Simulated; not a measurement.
# Decaying states in the gap of Ga2HgTe4, part 2 of 2

How good a tunnel barrier is Ga2HgTe4, and along which direction does it leak most?

PBE DFT, plane waves, PAW files (the session's first sound run).

So far, gap on the k-mesh (eV): step 2 (the bulk crystal and its band edges) 0.430; step 3 (complex bands, plane (001), k-mesh 4×4×4) 0.430.

## (5) Band edges at another level, cutoff 500 eV

This step: r2SCAN DFT, plane waves, PAW files.

The edges again with r2SCAN, at the same atoms. Against that run the cutoff is 500 eV against 420.

input.yaml

```yaml
crystal:
  lattice:
    - [-2.99794306, 2.99794306, 6.30953077]
    - [2.99794306, -2.99794306, 6.30953077]
    - [2.99794306, 2.99794306, -6.30953077]
  atoms:
    - { symbol: Ga, position: [0.75, 0.25, 0.5] }
    - { symbol: Ga, position: [0.25, 0.75, 0.5] }
    - { symbol: Hg, position: [0.0, 0.0, 0.0] }
    - { symbol: Te, position: [0.84563645, 0.40242052, 0.0] }
    - { symbol: Te, position: [0.40242052, 0.84563645, 0.0] }
    - { symbol: Te, position: [0.15436355, 0.15436355, 0.55678407] }
    - { symbol: Te, position: [0.59757948, 0.59757948, 0.44321593] }
kpoints:
  mp_grid: { grid: [5, 5, 5] }
  band_path: { path: [VBM, CBM], npoints: 30 }
scf:
  occupations: { method: fixed }
hamiltonian:
  xc: r2scan
output:
  eigenvalues: true
```

On the command line:

```sh
$ dft run input.yaml --threads 2 --pin off --max-ram 4096MiB --backend cpu --events-out ev --progress --plain --runs-dir out
```

Numbers of over 12 decimals in the logs are rounded to 6 here.

Log:

```text
[...]
Crystal: 7 atoms, lattice volume = 226.832 Å³
Basis set: ecut = 500 eV, 5767 PW (Γ), exchange–correlation on 240×240×240 points (64 copies of the dense FFT grid, shifted against one another)
Bands: 66, of which v1, the nominal top of the filled ones, is band 55 counted from 1 (54 counted from 0)
Symmetry: 8 space group operations
[...]
k-points: 18 of 125 (time reversal used)
[...]
SCF iter   1: F=—  HF=-49390.140121 eV  |F-HF|=—  |Δ(HF+E_count)|=         —  Δρ=5.87e-3  dr2=4.16e-2  dr2_τ=2.21e-2  ethr=1.77e-3  ⟨swp⟩=4.9  Hψ=3744  notcnv=0  defer=159
[...]
SCF iter   7: F=-49390.160165 eV  HF=-49390.160165 eV  |F-HF|=3.55e-9  |Δ(HF+E_count)|=   4.49e-7  Δρ=4.52e-6  dr2=5.23e-8  dr2_τ=2.67e-9  ethr=9.09e-11  ⟨swp⟩=10.9  Hψ=5377  notcnv=0
SCF 1 converged in 7 iterations: F = -49390.160165 eV  dr2 = 5.23e-8
[...]
NSCF: frozen V_eff on 30 k-points
[...]
SCF converged after 7 iterations
Free energy (F): -49390.160165 eV
[...]
Internal energy: -49390.160165 eV  (E = F + TS)
E sigma→0 (E₀):  -49390.160165 eV
Fermi energy:    7.266189 eV
[...]
--- Band table (eV; the first three rows and the last of 18) ---
  k-point 0: bands = [... 51 lower, 4.7870, 6.9518, 7.2662, 7.2662, 8.0335, 9.0101, 9.3993, 10.2000, ... 7 higher]
  k-point 1: bands = [... 51 lower, 5.4874, 5.7004, 6.3506, 7.2086, 8.8006, 9.5666, 9.8149, 10.8134, ... 7 higher]
  k-point 2: bands = [... 51 lower, 5.6257, 6.2104, 6.5478, 6.9485, 8.6122, 9.2140, 9.2277, 11.4581, ... 7 higher]
  k-point 17: bands = [... 51 lower, 5.1335, 5.4767, 6.4011, 6.4282, 8.7267, 9.2423, 9.3428, 9.9569, ... 7 higher]
```

The job ended after 3.9 min (2 threads of Arm Neoverse N1, shared host; peak memory 1.3 GiB).

This step gave:

```
free energy        : -49390.1602 eV
Fermi energy       : 7.266 eV
gap on the k-mesh  : 0.7673 eV
gap on path        : 0.7673 eV, by band count; negative where bands overlap
direct gap on path : 0.7673 eV
```

Levels at VBM (eV): -7.05, -7.01, -7.00, -6.97, -6.92, -6.92, -6.04, -4.04, -3.69, -2.82, -2.82, -2.72, -2.48, -2.48, -0.31, 0.00, 0.00, 0.77, 1.74, 2.13, 2.93, 4.28, 4.28, 4.47, 4.47, 4.78, 5.62, 6.16.

The searched edges give 0.767 eV, as on the mesh.

For the gap on the k-mesh, step 2 gave 0.430 eV; this run, with r2SCAN and cutoff 500 eV, gives 0.767 eV. In the generalised Kohn-Sham scheme the meta-GGA's τ-dependent potential widens gaps.

## (6) Complex bands at another level, cutoff 500 eV

This step: r2SCAN DFT, plane waves, PAW files; complex bands by layer matching along the plane's normal.

The complex bands at that level, over its own gap, at (0, 0) and (0.5, 0).

input.yaml

```yaml
crystal:
  lattice:
    - [5.99588612, 0.0, 0.0]
    - [0.0, 5.99588612, 0.0]
    - [2.99794306, 2.99794306, 6.30953077]
  atoms:
    - { symbol: Ga, position: [0.75, 0.25, 0.5] }
    - { symbol: Ga, position: [0.25, 0.75, 0.5] }
    - { symbol: Hg, position: [0.0, 0.0, 0.0] }
    - { symbol: Te, position: [0.15436355, 0.59757948, 0.24805697] }
    - { symbol: Te, position: [0.59757948, 0.15436355, 0.24805697] }
    - { symbol: Te, position: [0.40242052, 0.40242052, 0.75194303] }
    - { symbol: Te, position: [0.84563645, 0.84563645, 0.75194303] }
kpoints:
  mp_grid: { grid: [4, 4, 4] }
scf:
  occupations: { method: fixed }
hamiltonian:
  xc: r2scan
output:
  eigenvalues: true
  transmission:
    leads: [[0, 0]]
    kpoints: [[0.0, 0.0], [0.5, 0.0]]
    e_range: [-1.0, 1.77]
    de: 0.05
```

Log:

```text
[...]
Crystal: 7 atoms, lattice volume = 226.832 Å³
Basis set: ecut = 500 eV, 5767 PW (Γ), exchange–correlation on 180×180×240 points (64 copies of the dense FFT grid, shifted against one another)
Bands: 66, of which v1, the nominal top of the filled ones, is band 55 counted from 1 (54 counted from 0)
Symmetry: 8 space group operations
[...]
k-points: 13 of 64 (time reversal used)
[...]
SCF iter   1: F=—  HF=-49390.135517 eV  |F-HF|=—  |Δ(HF+E_count)|=         —  Δρ=5.87e-3  dr2=4.13e-2  dr2_τ=2.21e-2  ethr=1.77e-3  ⟨swp⟩=5.0  Hψ=2710  notcnv=0  defer=115
[...]
SCF iter   7: F=-49390.155883 eV  HF=-49390.155883 eV  |F-HF|=2.93e-9  |Δ(HF+E_count)|=   4.53e-7  Δρ=4.55e-6  dr2=5.31e-8  dr2_τ=2.78e-9  ethr=9.09e-11  ⟨swp⟩=11.0  Hψ=3816  notcnv=0
SCF 1 converged in 7 iterations: F = -49390.155883 eV  dr2 = 5.31e-8
[...]
transmission: 9 of 18 steps passed
transmission: 18 of 18 steps passed
SCF converged after 7 iterations
Free energy (F): -49390.155883 eV
[...]
Internal energy: -49390.155883 eV  (E = F + TS)
E sigma→0 (E₀):  -49390.155883 eV
Fermi energy:    7.266466 eV
[...]
--- Band table (eV; the first three rows and the last of 13) ---
  k-point 0: bands = [... 51 lower, 4.7875, 6.9524, 7.2665, 7.2665, 8.0340, 9.0103, 9.3997, 10.2006, ... 7 higher]
  k-point 1: bands = [... 51 lower, 4.9454, 5.8408, 6.9024, 6.9024, 8.6557, 9.0986, 9.2404, 9.5293, ... 7 higher]
  k-point 2: bands = [... 51 lower, 5.1095, 5.4615, 6.5247, 6.5247, 8.5686, 8.7132, 9.0804, 9.6140, ... 7 higher]
  k-point 12: bands = [... 51 lower, 5.5119, 5.6028, 6.9796, 6.9796, 8.8101, 8.8101, 9.1869, 11.6276, ... 7 higher]
--- Transmission ---
  basis      : 373 plane waves across, 9 finite elements along
  points     : 2, as listed
[...]
crystal 0  : Hg1Te4Ga2, at the sites [0, 0], period 6.3095 Å: whole cells are its period
[...]
channels       : 0.000000e0 a spin
[...]
slowest decay  : 0.0840 /Å at (0.0000, 0.0000)
```

Wall time 4.4 min (2 threads); peak memory 2 GiB; 8.5 min of CPU time.

This step gave:

- free energy: -49390.1559 eV
- gap on the k-mesh: 0.7675 eV
- level to which the leads are filled: 0.3838 eV from the Fermi level
- decay constant at the filling level, zone centre: 0.08401 Å⁻¹
- decay constant at the filling level, slowest listed point: 0.084 Å⁻¹

K parallel (0, 0); values up to 1.5 1/Å, a degenerate pair printed once or twice; energies at which all values exceed this have no row. The Im kz of the slowest decaying states by energy, zero at the highest filled level on the SCF mesh:

| energy (eV) | decay 1 (Å⁻¹) | decay 2 (Å⁻¹) | decay 3 (Å⁻¹) | decay 4 (Å⁻¹) |
| --- | --- | --- | --- | --- |
| -1.000 | 0.164 | 0.248 | 0.352 | 0.358 |
| -0.800 | 0.0834 | 0.262 | 0.344 | 0.363 |
| -0.600 | 0.272 | 0.335 | 0.365 | 0.864 |
| -0.400 | 0.278 | 0.323 | 0.364 | 0.830 |
| -0.200 | 0.0523 | 0.280 | 0.310 | 0.361 |
| 0.000 | 0.00342 | 0.0780 | 0.280 | 0.294 |
| 0.200 | 0.0869 | 0.156 | 0.275 | 0.276 |
| 0.400 | 0.0840 | 0.211 | 0.253 | 0.269 |
| 0.600 | 0.0658 | 0.227 | 0.246 | 0.259 |
| 0.800 | 0.195 | 0.244 | 0.272 | 0.316 |
| 1.000 | 0.154 | 0.223 | 0.291 | 0.301 |
| 1.200 | 0.0907 | 0.190 | 0.284 | 0.305 |
| 1.400 | 0.111 | 0.263 | 0.315 | 0.399 |
| 1.600 | 0.149 | 0.240 | 0.287 | 0.321 |

K parallel (0, 0). The Re kz of states that move upwards by energy, zero at the highest filled level on the SCF mesh:

| energy (eV) | channel 1 (Å⁻¹) | channel 2 (Å⁻¹) | channel 3 (Å⁻¹) |
| --- | --- | --- | --- |
| -1.00 | -0.172 | - | - |
| -0.95 | -0.163 | - | - |
| -0.85 | -0.145 | - | - |
| -0.80 | -0.136 | - | - |
| -0.70 | -0.425 | -0.425 | -0.117 |
| -0.65 | -0.388 | -0.388 | -0.107 |
| -0.55 | -0.333 | -0.333 | -0.0869 |
| -0.50 | -0.309 | -0.309 | -0.0757 |
| -0.40 | -0.265 | -0.265 | -0.0495 |
| -0.35 | -0.243 | -0.243 | -0.0313 |
| -0.25 | -0.198 | -0.198 | - |
| -0.20 | -0.174 | -0.174 | - |
| -0.10 | -0.120 | -0.120 | - |
| -0.05 | -0.0833 | -0.0833 | - |
| 0.00 | - | - | - |
| 0.05 | - | - | - |
| 0.10 | - | - | - |
| 0.20 | - | - | - |
| 0.25 | - | - | - |
| 0.35 | - | - | - |
| 0.40 | - | - | - |
| 0.50 | - | - | - |
| 0.55 | - | - | - |
| 0.65 | - | - | - |
| 0.70 | - | - | - |
| 0.80 | 0.0333 | - | - |
| 0.85 | 0.0547 | - | - |
| 0.95 | 0.0871 | - | - |
| 1.00 | 0.102 | - | - |
| 1.10 | 0.131 | - | - |
| 1.15 | 0.147 | - | - |
| 1.25 | 0.181 | - | - |
| 1.30 | 0.201 | - | - |
| 1.40 | -0.408 | 0.257 | - |
| 1.45 | -0.460 | -0.386 | 0.310 |
| 1.55 | -0.352 | - | - |
| 1.60 | -0.338 | - | - |
| 1.70 | -0.311 | - | - |
| 1.75 | -0.299 | 0.0613 | - |

K parallel (0.5, 0); values up to 1.5 1/Å, a degenerate pair printed once or twice; energies at which all values exceed this have no row. Table of Im kz of the slowest decaying states by energy, zero at the highest filled level on the SCF mesh:

| energy (eV) | decay 1 (Å⁻¹) | decay 2 (Å⁻¹) | decay 3 (Å⁻¹) | decay 4 (Å⁻¹) |
| --- | --- | --- | --- | --- |
| -1.00 | 0.0578 | 0.116 | 0.883 | 1.30 |
| -0.85 | 0.160 | 0.165 | 0.860 | 1.29 |
| -0.70 | 0.189 | 0.212 | 0.837 | 1.29 |
| -0.60 | 0.203 | 0.235 | 0.822 | 1.28 |
| -0.45 | 0.219 | 0.262 | 0.799 | 1.28 |
| -0.30 | 0.231 | 0.284 | 0.776 | 1.27 |
| -0.20 | 0.236 | 0.297 | 0.761 | 1.27 |
| -0.05 | 0.243 | 0.312 | 0.738 | 1.26 |
| 0.00 | 0.244 | 0.317 | 0.731 | 1.26 |
| 0.10 | 0.247 | 0.325 | 0.716 | 1.26 |
| 0.25 | 0.249 | 0.335 | 0.694 | 1.25 |
| 0.40 | 0.249 | 0.343 | 0.672 | 1.25 |
| 0.50 | 0.248 | 0.347 | 0.658 | 1.25 |
| 0.65 | 0.245 | 0.351 | 0.636 | 1.23 |
| 0.80 | 0.240 | 0.354 | 0.616 | 1.21 |
| 0.90 | 0.235 | 0.354 | 0.602 | 1.20 |
| 1.05 | 0.227 | 0.353 | 0.582 | 1.18 |
| 1.20 | 0.216 | 0.350 | 0.563 | 1.16 |
| 1.35 | 0.202 | 0.345 | 0.544 | 1.14 |
| 1.50 | 0.184 | 0.338 | 0.526 | 1.12 |
| 1.60 | 0.169 | 0.332 | 0.514 | 1.10 |
| 1.75 | 0.139 | 0.320 | 0.496 | 1.08 |

At the listed wavevectors the last open channel is at -0.05 eV and the next at +0.80 eV on the grid. At +0.40 eV, the grid energy nearest the filling level (the middle of the gap on the SCF mesh), the slowest state at the listed wavevectors decays with κ = 0.084 Å⁻¹, its amplitude falling by e over 12 Å; the first such run, plane (001), gave 0.0583 Å⁻¹.

## (7) The same cell, other settings

This step: PBE DFT, plane waves, PAW files; complex bands by layer matching along the plane's normal; changed: scf.occupations.method = "cold", scf.occupations.width = 0.15, kpoints.mp_grid.grid = [6, 6, 6].

This run repeats an earlier one, its twin (the complex run, plane (001)), with three settings changed (kpoints.mp_grid.grid, scf.occupations.method, scf.occupations.width; files written aside). It is meant to test whether the SCF mesh is converged and how much rests on the smearing. Where the input is shown as a difference, that is against the step before, not the twin.

Changes to input.yaml since step 6:

```diff
@@ -14,7 +14,7 @@
 kpoints:
-  mp_grid: { grid: [4, 4, 4] }
+  mp_grid: { grid: [6, 6, 6] }
 scf:
-  occupations: { method: fixed }
+  occupations: { method: cold, width: 0.15 }
 hamiltonian:
-  xc: r2scan
+  xc: pbe
 output:
@@ -24,3 +24,3 @@
     kpoints: [[0.0, 0.0], [0.5, 0.0]]
-    e_range: [-1.0, 1.77]
+    e_range: [-1.0, 1.43]
     de: 0.05
```

Log:

```text
[...]
Crystal: 7 atoms, lattice volume = 226.832 Å³
Basis set: ecut = 420 eV, 4429 PW (Γ)
Bands: 66, of which v1, the nominal top of the filled ones, is band 55 counted from 1 (54 counted from 0)
Symmetry: 8 space group operations
[...]
k-points: 30 of 216 (time reversal used)
[...]
SCF iter   1: F=—  HF=-49301.314953 eV  |F-HF|=—  |Δ(HF+E_count)|=         —  Δρ=8.58e-4  dr2=1.95e-3  ethr=1.77e-3  ⟨swp⟩=6.9  Hψ=7444  notcnv=0
[...]
SCF iter   9: F=-49301.329621 eV  HF=-49301.329621 eV  |F-HF|=2.80e-8  |Δ(HF+E_count)|=   5.56e-9  S|Δr|=   1.04e-8  Δρ=3.54e-6  dr2=2.59e-8  ethr=3.66e-11  ⟨swp⟩=1.9  Hψ=6404  notcnv=0
SCF 1 converged in 9 iterations: F = -49301.329621 eV  dr2 = 2.59e-8
[...]
transmission: 8 of 16 steps passed
transmission: 16 of 16 steps passed
SCF converged after 9 iterations
Stability not checked: this state was not tested for a lower state beside it, because cold or Methfessel-Paxton smearing, or corrected tetrahedra, fill the levels in a way that the test cannot read (fill_not_monotonic; see scf.lower_state_search)
Free energy (F): -49301.329621 eV
F+E_penalty+E_count: -49301.329621 eV  (lagrangian_ev)
[...]
Internal energy: -49301.329621 eV  (E = F + TS)
E sigma→0 (E₀):  -49301.329621 eV
Fermi energy:    7.755156 eV
Smearing:        width narrowed from 0.1500 eV (input) to 0.0635 eV after iteration 7, whose occupations did not sum to the number of electrons (Fermi level in a gap)
Step filling:    the computed levels leave a gap of 0.4298 eV = 6.8 smearing widths at the electron count; against every level under it full and every level over it empty, smearing changes F+E_penalty+E_count by -1.12e-9 meV and its σ→0 estimate by -1.71e-6 meV
[...]
--- Band table (eV; the first three rows and the last of 30) ---
  k-point 0: bands = [... 51 lower, 5.1164, 7.1935, 7.4939, 7.4939, 7.9237, 8.9689, 9.3535, 10.1315, ... 7 higher]
  k-point 1: bands = [... 51 lower, 5.1819, 6.4927, 7.3139, 7.3139, 8.4448, 9.0160, 9.4179, 9.6130, ... 7 higher]
  k-point 2: bands = [... 51 lower, 5.3538, 5.7225, 6.9566, 6.9566, 8.7249, 8.8755, 9.0743, 9.5183, ... 7 higher]
  k-point 29: bands = [... 51 lower, 5.9064, 6.1115, 7.1311, 7.2465, 8.4854, 9.0104, 9.0707, 11.4938, ... 7 higher]
--- Transmission ---
  basis      : 317 plane waves across, 8 finite elements along
  points     : 2, as listed
[...]
crystal 0  : Hg1Te4Ga2, at the sites [0, 0], period 6.3095 Å: whole cells are its period
[...]
channels       : 0.000000e0 a spin
[...]
slowest decay  : 0.0532 /Å at (0.0000, 0.0000)
```

Run time: 3.6 min. Hardware: 2 threads; peak memory 1 GiB.

This step gave:

| Property | Result |
| --- | --- |
| free energy | -49301.3296 eV |
| Fermi energy | 7.755 eV |
| gap on the k-mesh | 0.4298 eV |
| level to which the leads are filled | 0 eV from the Fermi level |
| decay constant at the filling level, zone centre | 0.05325 Å⁻¹ |
| decay constant at the filling level, slowest listed point | 0.0532 Å⁻¹ |

K parallel (0, 0); values up to 1.5 1/Å, a degenerate pair printed once or twice; energies at which all values exceed this have no row. The Im kz of the slowest decaying states by energy, zero at the Fermi level:

| energy (eV) | decay 1 (Å⁻¹) | decay 2 (Å⁻¹) | decay 3 (Å⁻¹) | decay 4 (Å⁻¹) |
| --- | --- | --- | --- | --- |
| -1.000 | 0.0393 | 0.259 | 0.329 | 0.354 |
| -0.900 | 0.263 | 0.324 | 0.354 | 0.840 |
| -0.750 | 0.268 | 0.314 | 0.354 | 0.813 |
| -0.650 | 0.270 | 0.307 | 0.353 | 0.795 |
| -0.500 | 0.0339 | 0.272 | 0.296 | 0.350 |
| -0.400 | 0.0508 | 0.272 | 0.287 | 0.348 |
| -0.300 | 0.0590 | 0.271 | 0.278 | 0.345 |
| -0.150 | 0.0617 | 0.120 | 0.262 | 0.267 |
| -0.050 | 0.0576 | 0.161 | 0.250 | 0.264 |
| 0.000 | 0.0532 | 0.177 | 0.244 | 0.262 |
| 0.100 | 0.0373 | 0.203 | 0.231 | 0.258 |
| 0.200 | 0.216 | 0.223 | 0.252 | 0.321 |
| 0.300 | 0.199 | 0.240 | 0.245 | 0.314 |
| 0.450 | 0.170 | 0.231 | 0.261 | 0.304 |
| 0.550 | 0.146 | 0.219 | 0.272 | 0.295 |
| 0.700 | 0.0964 | 0.196 | 0.282 | 0.286 |
| 0.800 | 0.0319 | 0.172 | 0.272 | 0.294 |
| 0.900 | 0.132 | 0.262 | 0.300 | 0.394 |
| 1.050 | 0.118 | 0.244 | 0.308 | 0.310 |
| 1.150 | 0.159 | 0.231 | 0.236 | 0.311 |
| 1.300 | 0.168 | 0.208 | 0.266 | 0.315 |
| 1.400 | 0.122 | 0.191 | 0.235 | 0.243 |

K parallel (0, 0). Re kz of states that move upwards against energy, zero at the Fermi level:

| energy (eV) | channel 1 (Å⁻¹) | channel 2 (Å⁻¹) | channel 3 (Å⁻¹) |
| --- | --- | --- | --- |
| -1.000 | -0.118 | - | - |
| -0.900 | -0.389 | -0.389 | -0.0993 |
| -0.750 | -0.308 | -0.308 | -0.0688 |
| -0.650 | -0.263 | -0.263 | -0.0446 |
| -0.550 | -0.218 | -0.218 | - |
| -0.450 | -0.170 | -0.170 | - |
| -0.300 | -0.0737 | -0.0737 | - |
| -0.200 | - | - | - |
| -0.100 | - | - | - |
| 0.000 | - | - | - |
| 0.050 | - | - | - |
| 0.150 | - | - | - |
| 0.250 | 0.0462 | - | - |
| 0.350 | 0.0745 | - | - |
| 0.500 | 0.113 | - | - |
| 0.600 | 0.140 | - | - |
| 0.700 | 0.169 | - | - |
| 0.850 | -0.441 | 0.228 | - |
| 0.950 | -0.389 | 0.301 | - |
| 1.050 | -0.353 | - | - |
| 1.150 | -0.324 | - | - |
| 1.300 | -0.458 | -0.285 | 0.235 |
| 1.400 | -0.262 | - | - |

K parallel (0.5, 0); values up to 1.5 1/Å, a degenerate pair printed once or twice; energies at which all values exceed this have no row. Im kz of the slowest decaying states against energy, zero at the Fermi level:

| energy (eV) | decay 1 (Å⁻¹) | decay 2 (Å⁻¹) | decay 3 (Å⁻¹) | decay 4 (Å⁻¹) |
| --- | --- | --- | --- | --- |
| -1.000 | 0.172 | 0.193 | 0.829 | 1.28 |
| -0.900 | 0.189 | 0.220 | 0.813 | 1.28 |
| -0.800 | 0.202 | 0.241 | 0.797 | 1.27 |
| -0.700 | 0.212 | 0.259 | 0.781 | 1.27 |
| -0.600 | 0.220 | 0.274 | 0.765 | 1.26 |
| -0.500 | 0.226 | 0.287 | 0.749 | 1.26 |
| -0.400 | 0.231 | 0.298 | 0.734 | 1.26 |
| -0.350 | 0.232 | 0.303 | 0.726 | 1.25 |
| -0.250 | 0.235 | 0.312 | 0.710 | 1.25 |
| -0.150 | 0.237 | 0.319 | 0.695 | 1.25 |
| -0.050 | 0.238 | 0.326 | 0.679 | 1.24 |
| 0.000 | 0.238 | 0.328 | 0.672 | 1.24 |
| 0.050 | 0.238 | 0.331 | 0.664 | 1.24 |
| 0.150 | 0.237 | 0.335 | 0.649 | 1.24 |
| 0.250 | 0.235 | 0.338 | 0.634 | 1.22 |
| 0.350 | 0.232 | 0.340 | 0.620 | 1.21 |
| 0.450 | 0.228 | 0.341 | 0.605 | 1.19 |
| 0.550 | 0.222 | 0.341 | 0.591 | 1.18 |
| 0.650 | 0.216 | 0.341 | 0.576 | 1.16 |
| 0.750 | 0.209 | 0.339 | 0.562 | 1.15 |
| 0.800 | 0.204 | 0.337 | 0.555 | 1.14 |
| 0.900 | 0.194 | 0.334 | 0.542 | 1.13 |
| 1.000 | 0.182 | 0.329 | 0.528 | 1.11 |
| 1.100 | 0.168 | 0.323 | 0.515 | 1.10 |
| 1.200 | 0.149 | 0.316 | 0.501 | 1.08 |
| 1.300 | 0.124 | 0.307 | 0.488 | 1.07 |
| 1.400 | 0.0866 | 0.296 | 0.475 | 1.05 |

The filling level or the zero moved, so the decay constant is read at +0.00 eV here and at +0.20 eV in the twin, and the two can't be compared directly.

## (8) Outcome

- band gap: 0.430 eV
- least decay constant at mid-gap, normal to (001): 0.0583 Å⁻¹
- least decay constant on a mesh, normal to (001): 0.0576 Å⁻¹
- least decay constant, r2SCAN: 0.084 Å⁻¹

What this shows: With PBE, the slowest decay at the wavevectors tried is κ = 0.0583 Å⁻¹, normal to (001). Through such a film the transmission near mid-gap falls as exp(−2κd), a factor of ten every 20 Å. A free electron under a barrier of half the gap would need a mass of 0.060 mₑ to decay at this rate. With r2SCAN the gap goes from 0.430 to 0.767 eV and the decay constant, over the first 2 listed wavevectors, from 0.0583 to 0.084 Å⁻¹. A semilocal functional narrows gaps, while spin-orbit coupling, left out here, narrows them in compounds of heavy elements, so the error in κ can go either way.

[Logs are printed without paths, hosts, clocks, repeated set-up lines and the standing remarks that a program may print on its own settings, such as how far it seeks lower states.]

[Hosts, paths, dates, database ids (printed as entryN), source tags and the programs' standing remarks are cut or masked in the printed files.]
